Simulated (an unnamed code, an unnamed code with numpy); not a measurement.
# TiO2: deformation potentials from strained cells, part 2 of 2

Aim: how do the band edges of TiO2 move and split under small strains? The cell was relaxed beforehand at this level; its volume lies 64.0 % under that of the starting entry.

unnamed code; DFT PBEsol, scalar-relativistic, plane waves, PAW; PAW set soft_1.

So far. Step 5 (Strained cell: uniform, -0.5 %): The pressure is 1.76 GPa.

## (9) Strained cell: along y, -0.5 % (continued)

From the run's Fermi level; bands 1 to 48 are filled. Levels at the listed points:

```csv
k1,k2,k3,band 46 (eV),band 47 (eV),band 48 (eV),band 49 (eV),band 50 (eV),band 51 (eV)
0.5,0.5,0.5,-2.181,-1.982,-1.774,1.204,1.955,1.975
0,0,0,-1.844,-1.55,-1.534,1.307,1.656,1.75
-0.1997,-0.4757,0,-1.878,-1.735,-1.58,1.341,1.603,1.747
-0.4757,-0.1997,0,-1.878,-1.735,-1.58,1.341,1.603,1.747
0,0,0.5,-2.037,-1.268,-1.204,1.488,1.598,1.996
```

## (10) Strained cell: along z, +0.5 %

A stretch along z gives the potentials and stresses for that axis.

The cell differs from the one that the last finished run ended in (a 6.463 → 6.488 Å, b 6.463 → 6.488 Å, c 3.823 → 3.842 Å, γ 121.9 → 122.2°).

Contents of input.yaml:

```yaml
crystal:
  lattice:
    - [3.1359913495, -5.6793721137, 0.0]
    - [3.1359913495, 5.6793721137, 0.0]
    - [0.0, 0.0, 3.8423533633]
  atoms:
    - { symbol: Ti, position: [0.75, 0.25, 1.2098512036] }
    - { symbol: Ti, position: [0.25, 0.25, 0.8903271109] }
    - { symbol: Ti, position: [0.25, 0.75, 1.2098512036] }
    - { symbol: Ti, position: [0.75, 0.75, 0.8903271109] }
    - { symbol: O, position: [0.6153417894, 0.8846582106, 0.1545354532] }
    - { symbol: O, position: [0.0, 0.0, 0.6573198688] }
    - { symbol: O, position: [0.75, 0.25, 0.6526819102] }
    - { symbol: O, position: [0.3846582106, 0.1153417894, 0.1545354532] }
    - { symbol: O, position: [0.25, 0.75, 0.6526819102] }
    - { symbol: O, position: [0.8846582106, 0.6153417894, 0.1545354532] }
    - { symbol: O, position: [0.1153417894, 0.3846582106, 0.1545354532] }
    - { symbol: O, position: [0.5, 0.5, 0.6573198688] }
kpoints:
  mp_grid: { grid: [4, 4, 6] }
hamiltonian:
  xc: pbesol
  pseudopotentials: { kind: paw, paw: { folder: soft_1 }, xc_functional: pbe }
scf:
  occupations: { method: gaussian, width: 0.01 }
  n_extra_bands: 11
output:
  forces: true
  stress: true
  eigenvalues: true
  eigenstates:
    kpoints:
      - [0.5, 0.5, 0.5]
      - [0.0, 0.0, 0.0]
      - [-0.199741473, -0.475741184, 0.0]
      - [-0.475741184, -0.199741473, 0.0]
      - [0.0, 0.0, 0.5]
  write_potential: true
  volumetric_format: npy
basis:
  ecutwfc: 600.0
relax:
  adjacent_minimum: "off"
  f_tol: 0.002
  max_steps: 30
```

The run is started by

```bash
> dft run input.yaml --threads 4 --pin off --max-ram 16384MiB --backend cpu --events-out ev --progress --plain --runs-dir out
```

It took 55 s on 4 threads of Arm Neoverse V1, shared host; peak memory 0.76 GiB.

From the run's Fermi level; bands 1 to 48 are filled. Levels at the listed points:

```csv
k1,k2,k3,band 46 (eV),band 47 (eV),band 48 (eV),band 49 (eV),band 50 (eV),band 51 (eV)
0.5,0.5,0.5,-2.178,-1.978,-1.771,1.2,1.931,1.959
0,0,0,-1.863,-1.569,-1.545,1.323,1.647,1.746
-0.1997,-0.4757,0,-1.894,-1.751,-1.589,1.338,1.603,1.759
-0.4757,-0.1997,0,-1.894,-1.751,-1.589,1.338,1.603,1.759
0,0,0.5,-2.063,-1.269,-1.2,1.484,1.592,1.98
```

The relaxation ends 0.3 meV an atom lower, with a largest force component of 0.0016 eV/Å.

## (11) Strained cell: along z, -0.5 %

The cell differs from the one that the last finished run ended in (c 3.842 → 3.804 Å).

Edit input.yaml of step 10 so:

```diff
@@ -4,3 +4,3 @@
     - [3.1359913495, 5.6793721137, 0.0]
-    - [0.0, 0.0, 3.8423533633]
+    - [0.0, 0.0, 3.8041209915]
   atoms:
```

Wall time 63 s (4 threads); peak memory 0.75 GiB.

From the run's Fermi level; bands 1 to 48 are filled. Levels at the listed points:

```csv
k1,k2,k3,band 46 (eV),band 47 (eV),band 48 (eV),band 49 (eV),band 50 (eV),band 51 (eV)
0.5,0.5,0.5,-2.16,-1.974,-1.763,1.196,1.951,1.976
0,0,0,-1.808,-1.562,-1.501,1.305,1.655,1.729
-0.1997,-0.4757,0,-1.844,-1.735,-1.55,1.334,1.568,1.747
-0.4757,-0.1997,0,-1.844,-1.735,-1.55,1.334,1.568,1.747
0,0,0.5,-2.054,-1.252,-1.196,1.48,1.599,1.993
```

The relaxation ends 0.3 meV an atom lower, with a largest force component of 2.3e-5 eV/Å.

## (12) Deformation potentials

Levels of different cells share no zero. Differences between bands need none; single edges are taken against the potential at the nuclei and a deep semicore band.

This step: DFT PBEsol, scalar-relativistic, plane waves, PAW; PAW set soft_1 (unnamed code with numpy post-processing).

Numbers from this step:

- modulus for uniform scaling (Voigt): 112.6 GPa
- conduction volume potential: 0.484 eV, from the deepest semicore band
- valence volume potential: 0.23 eV, from the deepest semicore band
- longitudinal constants: 280.9, 191.7, 142.8 GPa, along x, y and z of the run's Cartesian frame, ions relaxed
- volume deformation potential of the gap: 0.255 eV, dE_gap/dlnV

Central differences at +-0.005; hydro per unit volume strain; mean over a degenerate set; potential at the nuclei: smooth potential under a Gaussian of 0.2 Å, mean over atoms; neither reference gives absolute potentials; axial rows are left out, since a level close to the edge can cross it under strain. Deformation, by row:

```csv
strain,band,point,kx (Å⁻¹),ky (Å⁻¹),kz (Å⁻¹),"dE/d(strain), from the electrostatic potential at the nuclei (eV)",the same from the deepest semicore band (eV),lowest branch less the mean (eV),highest branch less the mean (eV)
hydro,conduction,U,0,0.553,-0.822,0.075,0.484,-,-
hydro,conduction,Γ,0,0,0,1.29,1.699,-,-
hydro,conduction,"(0.2,-0.52,0)",0.325,0.4,0,-0.199,0.21,-,-
hydro,valence,Z,0,0,-0.822,-0.179,0.23,-,-
```

One per cent more volume, by uniform scaling, moves the gap of 2.40 eV by +3 meV.

## (13) What came out

```json
{
 "modulus for uniform scaling (Voigt)": "112.6 GPa",
 "conduction volume potential": "0.484 eV, from the deepest semicore band",
 "valence volume potential": "0.23 eV, from the deepest semicore band",
 "longitudinal constants": "280.9, 191.7, 142.8 GPa, along x, y and z of the run's Cartesian frame, ions relaxed",
 "volume deformation potential of the gap": "0.255 eV, dE_gap/dlnV"
}
```

**Reading.** The gap changes by 0.26 eV per unit of uniform volume strain; no pressure coefficient is given, since the simple scheme used here fails for monoclinic and triclinic cells, for very soft cells and where levels near the edge can cross. The gap hardly moves with uniform scaling of the cell. Differences between bands need no reference. Shifts of a single edge depend on the reference, and neither one used here is absolute. Principal masses come from a fit over all directions and scatter against single directions by up to about 15 % where the bands are not parabolic. The PAW files were made for PBE, whichever functional acts on the valence electrons.

[Launcher and loader lines and one remark on files are left out of these logs.]

[Logs are printed without paths, hosts, clocks, repeated set-up lines and the standing remarks that a program may print on its own settings, such as how far it seeks lower states.]

[Hosts, paths, dates, database ids (printed as entryN), source tags and the programs' standing remarks are cut or masked in the printed files.]
